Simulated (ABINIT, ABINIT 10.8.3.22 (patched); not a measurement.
**Diamond (Fd-3m, 2 atoms a cell): changed settings of a GW run in ABINIT**

Aim: change inputs of a GW run on Diamond (Fd-3m, 2 atoms a cell) and see what moves.

Program: ABINIT 10.8.3.22 (patched build). Level of theory: PBE and many-body steps on it, plane waves. Results are calculated unless marked as measured.

### 1. The structure

Symmetry: Fd-3m, No. 227, cubic system. Conventional cell: a = 3.567 Å, b = 3.567 Å, c = 3.567 Å, α = 90.00°, β = 90.00°, γ = 90.00°. Nearest to C lie 4 C at 1.54 Å.

The cell and positions come from the Crystallography Open Database and are kept as given unless a step says otherwise.

### 2. Screening, 6×6×6 mesh, 37 bands, screening to 152.4 eV

This step: ABINIT 10.8.3.22 (patched build); RPA screening on PBE, plane waves, norm-conserving pseudopotentials.

The RPA dielectric matrix is built and inverted for each q.

File run.abi:

```
acell 3*1.0 Angstrom
rprim 
  -0.000000000000 1.783370000000 1.783370000000
  1.783370000000 -0.000000000000 1.783370000000
  1.783370000000 1.783370000000 0.000000000000
ntypat 1
znucl 6
natom 2
typat 1 1
xred 
  -0.000000000000 0.000000000000 0.000000000000
  0.250000000000 0.250000000000 0.250000000000
pp_dirpath "pseudos"
pseudos "C.upf"
ecut 37
ngkpt 6 6 6
nshiftk 1
shiftk 0 0 0
kptopt 1
chksymbreak 0
istwfk *1
occopt 1
irdwfk 1
optdriver 3
nband 37
ecuteps 5.6
inclvkb 2
awtr 1
symchi 1
indata_prefix "in"
outdata_prefix "out"
tmpdata_prefix "tmp"
```

Run with:

```sh
abinit run.abi > log
```

Output:

```text
.Version 10.8.3.22 of ABINIT. v10.8.2 released Aug 2026.

 Symmetries : space group Fd -3 m (#227); Bravais cF (face-center cubic)
[... echo of the input left out ...]
== DATASET  1 ==================================================================
-   mpi_nproc: 1, omp_nthreads: -1 (-1 if OMP is not activated)

--- !DatasetInfo
iteration_state: {dtset: 1, }
dimensions: {natom: 2, nkpt: 16, mband: 37, nsppol: 1, nspinor: 1, nspden: 1, mpw: 869, }
cutoff_energies: {ecut:  37.0, pawecutdg:  -1.0, }
electrons: {nelect:   8.00000000E+00, charge:   0.00000000E+00, occopt:   1.00000000E+00, tsmear:   1.00000000E-02, }

 SCREENING: Calculation of the susceptibility and dielectric matrices

 Based on a program developped by R.W. Godby, V. Olevano, G. Onida, and L. Reining.
 Incorporated in ABINIT by V. Olevano, G.-M. Rignanese, and M. Torrent.
.Using double precision arithmetic ; gwpc =  8

[... cell and pseudopotentials left out ...]
--------------------------------------------------------------------------------

 ==== K-mesh for the wavefunctions ====
 Number of points in the irreducible wedge :    16
[... list of points left out ...]
 Together with 48 symmetry operations and time-reversal symmetry
 yields   216 points in the full Brillouin Zone.

 ==== Q-mesh for the screening function ====
 Number of points in the irreducible wedge :    16
[... list of points left out ...]
 Together with 48 symmetry operations and time-reversal symmetry
 yields   216 points in the full Brillouin Zone.

 setmesh: FFT mesh size selected  =    20x   20x   20
          total number of points  =         8000

 vcoul_init : cutoff-mode = AUXILIARY_FUNCTION
 q-points for optical limit:   1
     1)      0.000010    0.000020    0.000030

- screening: taking advantage of time-reversal symmetry
- Maximum band index for partially occupied states nbvw = 4
- Remaining bands to be divided among processors   nbcw = 33
- Number of bands treated by each node ~33

 Number of electrons calculated from density =    8.0000; Expected =    8.0000
 average of density, n =  0.104505
 r_s =    1.3170
 omega_plasma =   31.1835 [eV]

 calculating chi0 at frequencies [eV] :
  1    0.000000E+00    0.000000E+00
  2    0.000000E+00    3.118352E+01

--------------------------------------------------------------------------------
  q-point number  1        q = ( 0.000000, 0.000000, 0.000000) [r.l.u.]
--------------------------------------------------------------------------------
[... chi0 elements left out ...]
 For q-point:  0.000010 0.000020 0.000030
  dielectric constant =   5.7512
  dielectric constant without local fields =   6.1844

  Average fulfillment of the sum rule on Im[epsilon] for q-point    1 :     75.84  [%]
[... wings left out ...]
  q-point number  2        q = ( 0.166667, 0.000000, 0.000000) [r.l.u.]
--------------------------------------------------------------------------------
[... chi0 elements left out ...]
  Average fulfillment of the sum rule on Im[epsilon] for q-point    2 :     93.29  [%]

 [... 14 further q-points ...]
```

The job ended after 15 s (1 MPI rank of Arm Neoverse V2, shared host; peak memory 0.14 GiB).

This step gave:

```
ε∞ with local fields, on this mesh, along the program's q direction : 5.751
the same without local fields                                       : 6.184
plasma frequency                                                    : 31.18 eV
plane waves in the screening matrix                                 : 59
```

Local fields lower ε∞ by 7 %. On a Γ-centred mesh this coarse the value itself is usually too large, while a short band sum pulls it down.

### 3. Base

The self-energy is evaluated for the states that the input lists, and the levels follow from it, in one-shot runs by the linearised quasiparticle equation.

This step: G0W0 on PBE, plane waves, norm-conserving pseudopotentials.

run.abi, as its differences from that of step 2:

```diff
@@ -23,8 +23,17 @@
 irdwfk 1
-optdriver 3
+optdriver 4
 nband 37
+gwcalctyp 0
+ecutsigx 37
+symsigma 1
+nkptgw 2
+kptgw 
+  0.0000000000 0.0000000000 0.0000000000
+  0.3333333333 0.3333333333 0.0000000000
+bdgw 
+  2 7
+  3 6
 ecuteps 5.6
-inclvkb 2
-awtr 1
-symchi 1
+irdscr 1
+ppmodel 1
 indata_prefix "in"
```

Run with:

```sh
abinit run.abi > log
```

Output:

```text
.Version 10.8.3.22 of ABINIT. v10.8.2 released Aug 2026.

 Symmetries : space group Fd -3 m (#227); Bravais cF (face-center cubic)
[... echo of the input left out ...]
== DATASET  1 ==================================================================
-   mpi_nproc: 1, omp_nthreads: -1 (-1 if OMP is not activated)

--- !DatasetInfo
iteration_state: {dtset: 1, }
dimensions: {natom: 2, nkpt: 16, mband: 37, nsppol: 1, nspinor: 1, nspden: 1, mpw: 869, }
cutoff_energies: {ecut:  37.0, pawecutdg:  -1.0, }
electrons: {nelect:   8.00000000E+00, charge:   0.00000000E+00, occopt:   1.00000000E+00, tsmear:   1.00000000E-02, }

 SIGMA: Calculation of the GW corrections

 Based on a program developped by R.W. Godby, V. Olevano, G. Onida, and L. Reining.
 Incorporated in ABINIT by V. Olevano, G.-M. Rignanese, and M. Torrent.
.Using double precision arithmetic ; gwpc =  8

[... cell and pseudopotentials left out ...]
--------------------------------------------------------------------------------

 ==== K-mesh for the wavefunctions ====
 Number of points in the irreducible wedge :    16
[... list of points left out ...]
 Together with 48 symmetry operations and time-reversal symmetry
 yields   216 points in the full Brillouin Zone.

 ==== Q-mesh for screening function ====
 Number of points in the irreducible wedge :    16
[... list of points left out ...]
 Together with 48 symmetry operations and time-reversal symmetry
 yields   216 points in the full Brillouin Zone.

 vcoul_init : cutoff-mode = AUXILIARY_FUNCTION
 q-points for optical limit:   1
     1)      0.000010    0.000020    0.000030
 setmesh: FFT mesh size selected  =    32x   32x   32
          total number of points  =        32768

 Number of electrons calculated from density =    8.0000; Expected =    8.0000
 average of density, n =  0.104505
 r_s =    1.3170
 omega_plasma =   31.1835 [eV]

 === KS Band Gaps ===
  >>>> For spin  1
   Minimum direct gap =   5.6255 [eV], located at k-point      :   0.0000  0.0000  0.0000
   Fundamental gap    =   4.2072 [eV], Top of valence bands at :   0.0000  0.0000  0.0000
                                       Bottom of conduction at :   0.3333  0.3333  0.0000
 SIGMA fundamental parameters:
 PLASMON POLE MODEL  1
 number of plane-waves for SigmaX                  869
 number of plane-waves for SigmaC and W             59
 number of plane-waves for wavefunctions           869
 number of bands                                    37
 number of independent spin polarizations            1
 number of spinorial components                      1
 number of k-points in IBZ                          16
 number of q-points in IBZ                          16
 number of symmetry operations                      48
 number of k-points in BZ                          216
 number of q-points in BZ                          216
 number of frequencies for dSigma/dE                 9
 frequency step for dSigma/dE [eV]                0.25
 number of omega for Sigma on real axis              0
 max omega for Sigma on real axis  [eV]           0.00
 zcut for avoiding poles [eV]                     0.10

 EPSILON^-1 parameters (SCR file):
 dimension of the eps^-1 matrix on file             59
 dimension of the eps^-1 matrix used                59
 number of plane-waves for wavefunctions           869
 number of bands                                    37
 number of q-points in IBZ                          16
 number of frequencies                               2
 number of real frequencies                          1
 number of imag frequencies                          1

 matrix elements of self-energy operator (all in [eV])

 Perturbative Calculation

--- !SelfEnergy_ee
iteration_state: {dtset: 1, }
kpoint     : [   0.000,    0.000,    0.000, ]
spin       : 1
KS_gap     :    5.626
QP_gap     :    7.367
Delta_QP_KS:    1.741
data: !SigmaeeData |
     Band     E0 <VxcDFT>   SigX SigC(E0)      Z dSigC/dE  Sig(E)    E-E0       E
        2  10.293 -16.964 -19.357   1.871   0.832  -0.202 -17.398  -0.435   9.858
        3  10.293 -16.964 -19.357   1.871   0.832  -0.202 -17.398  -0.435   9.858
        4  10.293 -16.964 -19.357   1.871   0.832  -0.202 -17.398  -0.435   9.858
        5  15.918 -15.643  -9.471  -4.604   0.833  -0.200 -14.336   1.307  17.225
        6  15.918 -15.643  -9.471  -4.604   0.833  -0.200 -14.336   1.307  17.225
        7  15.918 -15.643  -9.471  -4.604   0.833  -0.200 -14.336   1.307  17.225

--- !SelfEnergy_ee
iteration_state: {dtset: 1, }
kpoint     : [   0.333,    0.333,    0.000, ]
spin       : 1
KS_gap     :    9.531
QP_gap     :   11.180
Delta_QP_KS:    1.649
data: !SigmaeeData |
     Band     E0 <VxcDFT>   SigX SigC(E0)      Z dSigC/dE  Sig(E)    E-E0       E
        3   4.969 -16.011 -20.351   3.332   0.818  -0.222 -16.836  -0.825   4.144
        4   4.969 -16.011 -20.351   3.332   0.818  -0.222 -16.836  -0.825   4.144
        5  14.500 -14.283  -8.788  -4.516   0.842  -0.188 -13.458   0.824  15.324
        6  18.110 -13.231  -7.036  -5.264   0.842  -0.188 -12.447   0.783  18.893

== END DATASET(S) ==============================================================
================================================================================

 -outvars: echo values of variables after computation  --------
           etotal      0.0000000000E+00
            nband          37
             nkpt          16
          spgroup         227
 [... the other variables as echoed above ...]

 Calculation completed.
```

The job ended after 3.4 s (1 MPI rank; peak memory 0.15 GiB).

Numbers from this step:

| Item | Value |
| --- | --- |
| G0W0 gap on the points computed | 5.466 eV |
| starting gap on the mesh | 4.207 eV |
| k of the valence top | 0, 0, 0 |
| k of the conduction bottom | 0.3333, 0.3333, 0 |
| Z at the valence top | 0.832 |
| Z at the conduction bottom | 0.842 |
| least direct G0W0 gap on the computed points | 7.367 eV |

The gap on the mesh goes from 4.21 eV to 5.47 eV, a correction of +1.26 eV.

### 4. Coulomb singularity

run.abi, as its differences from that of step 3:

```diff
@@ -38,2 +38,3 @@
 ppmodel 1
+gw_icutcoul 3
 indata_prefix "in"
```

Run with:

```sh
abinit run.abi > log
```

Output:

```text
.Version 10.8.3.22 of ABINIT. v10.8.2 released Aug 2026.

 Symmetries : space group Fd -3 m (#227); Bravais cF (face-center cubic)
[... echo of the input left out ...]
== DATASET  1 ==================================================================
-   mpi_nproc: 1, omp_nthreads: -1 (-1 if OMP is not activated)

--- !DatasetInfo
iteration_state: {dtset: 1, }
dimensions: {natom: 2, nkpt: 16, mband: 37, nsppol: 1, nspinor: 1, nspden: 1, mpw: 869, }
cutoff_energies: {ecut:  37.0, pawecutdg:  -1.0, }
electrons: {nelect:   8.00000000E+00, charge:   0.00000000E+00, occopt:   1.00000000E+00, tsmear:   1.00000000E-02, }

 SIGMA: Calculation of the GW corrections

 Based on a program developped by R.W. Godby, V. Olevano, G. Onida, and L. Reining.
 Incorporated in ABINIT by V. Olevano, G.-M. Rignanese, and M. Torrent.
.Using double precision arithmetic ; gwpc =  8

[... cell and pseudopotentials left out ...]
--------------------------------------------------------------------------------

 ==== K-mesh for the wavefunctions ====
 Number of points in the irreducible wedge :    16
[... list of points left out ...]
 Together with 48 symmetry operations and time-reversal symmetry
 yields   216 points in the full Brillouin Zone.

 ==== Q-mesh for screening function ====
 Number of points in the irreducible wedge :    16
[... list of points left out ...]
 Together with 48 symmetry operations and time-reversal symmetry
 yields   216 points in the full Brillouin Zone.

 vcoul_init : cutoff-mode = CRYSTAL
 q-points for optical limit:   1
     1)      0.000010    0.000020    0.000030
 setmesh: FFT mesh size selected  =    32x   32x   32
          total number of points  =        32768

 Number of electrons calculated from density =    8.0000; Expected =    8.0000
[...]
number of omega for Sigma on real axis              0
 max omega for Sigma on real axis  [eV]           0.00
 zcut for avoiding poles [eV]                     0.10

 EPSILON^-1 parameters (SCR file):
 dimension of the eps^-1 matrix on file             59
 dimension of the eps^-1 matrix used                59
 number of plane-waves for wavefunctions           869
 number of bands                                    37
 number of q-points in IBZ                          16
 number of frequencies                               2
 number of real frequencies                          1
 number of imag frequencies                          1

 matrix elements of self-energy operator (all in [eV])

 Perturbative Calculation

--- !SelfEnergy_ee
iteration_state: {dtset: 1, }
kpoint     : [   0.000,    0.000,    0.000, ]
spin       : 1
KS_gap     :    5.626
QP_gap     :    7.303
Delta_QP_KS:    1.677
data: !SigmaeeData |
     Band     E0 <VxcDFT>   SigX SigC(E0)      Z dSigC/dE  Sig(E)    E-E0       E
        2  10.293 -16.964 -18.846   1.660   0.837  -0.195 -17.149  -0.186  10.107
        3  10.293 -16.964 -18.846   1.660   0.837  -0.195 -17.149  -0.186  10.107
        4  10.293 -16.964 -18.846   1.660   0.837  -0.195 -17.149  -0.186  10.107
[...]
--- !SelfEnergy_ee
iteration_state: {dtset: 1, }
kpoint     : [   0.333,    0.333,    0.000, ]
spin       : 1
KS_gap     :    9.531
QP_gap     :   11.122
Delta_QP_KS:    1.590
data: !SigmaeeData |
     Band     E0 <VxcDFT>   SigX SigC(E0)      Z dSigC/dE  Sig(E)    E-E0       E
[...]
5  14.500 -14.283  -8.788  -4.305   0.846  -0.181 -13.275   1.008  15.508
        6  18.110 -13.231  -7.036  -5.053   0.846  -0.181 -12.264   0.967  19.076

== END DATASET(S) ==============================================================
================================================================================

 -outvars: echo values of variables after computation  --------
           etotal      0.0000000000E+00
            nband          37
             nkpt          16
          spgroup         227
 [... the other variables as echoed above ...]

 Calculation completed.
```

The job ended after 3.3 s (1 MPI rank; peak memory 0.15 GiB).

This step gave:

```yaml
g0w0_gap_on_the_points_computed: 5.401 eV
starting_gap_on_the_mesh: 4.207 eV
k_of_the_valence_top: 0, 0, 0
k_of_the_conduction_bottom: 0.3333, 0.3333, 0
z_at_the_valence_top: 0.837
z_at_the_conduction_bottom: 0.846
least_direct_g0w0_gap_on_the_computed_points: 7.303 eV
```

Against G0W0 in ABINIT (6×6×6 mesh, 37 bands, screening to 152.4 eV, Godby-Needs plasmon pole), the gap moves by −0.065 eV.

### 5. The runs together

Times are wall times on 1 MPI rank of Arm Neoverse V2, shared host, good to a factor of about two. A run's time includes the screening step that it read.

```
                run   mesh  bands  screening cutoff (eV)  DFT gap (eV)  gap on the mesh (eV)  direct (eV)  ε∞ used  time
               base  6×6×6     37                  152.4         4.207                 5.466        7.367     5.75  19 s
Coulomb singularity  6×6×6     37                  152.4         4.207                 5.401        7.303     5.75  19 s
```

### 6. Outcome

```yaml
base: 5.466 eV
coulomb_singularity: 5.401 eV
known_limits: not at the basis limit; coarse k mesh
```

**Reading.** Coulomb singularity: −0.065 eV against base (keys changed: gw_icutcoul). Bands and cutoff are finite, so the gap is not at the basis limit. The miss can reach some tenths of an eV and take either sign; the mesh is an error of its own. In the G0W0 runs levels were corrected at 2 k points alone, so a gap called «on the mesh» is the least over those, and an edge elsewhere would be missed. The 6×6×6 mesh is coarse for this cell, which bears on the long-range parts of exchange and screening.

[Paths, hosts, dates, memory and timing lines, banners, echoed tables and standing remarks are left out of the program output.]

[Logs are printed without paths, hosts, clocks, repeated set-up lines and the standing remarks that a program may print on its own settings, such as how far it seeks lower states.]

[Runs of the session that timed out or met a known fault of the program may be left out.]

[Hosts, paths, dates, database ids (printed as entryN), source tags and the programs' standing remarks are cut or masked in the printed files.]

[G0W0 gaps are taken among the corrected bands and points alone; a level outside them can change the order at an edge.]

[Where the unnamed code stands beside ABINIT at settings called matched, ABINIT's density can come from a denser mesh and the files from another edition; pairs whose starting gaps differed by over 0.03 eV were left out, so agreement reads better than it is.]
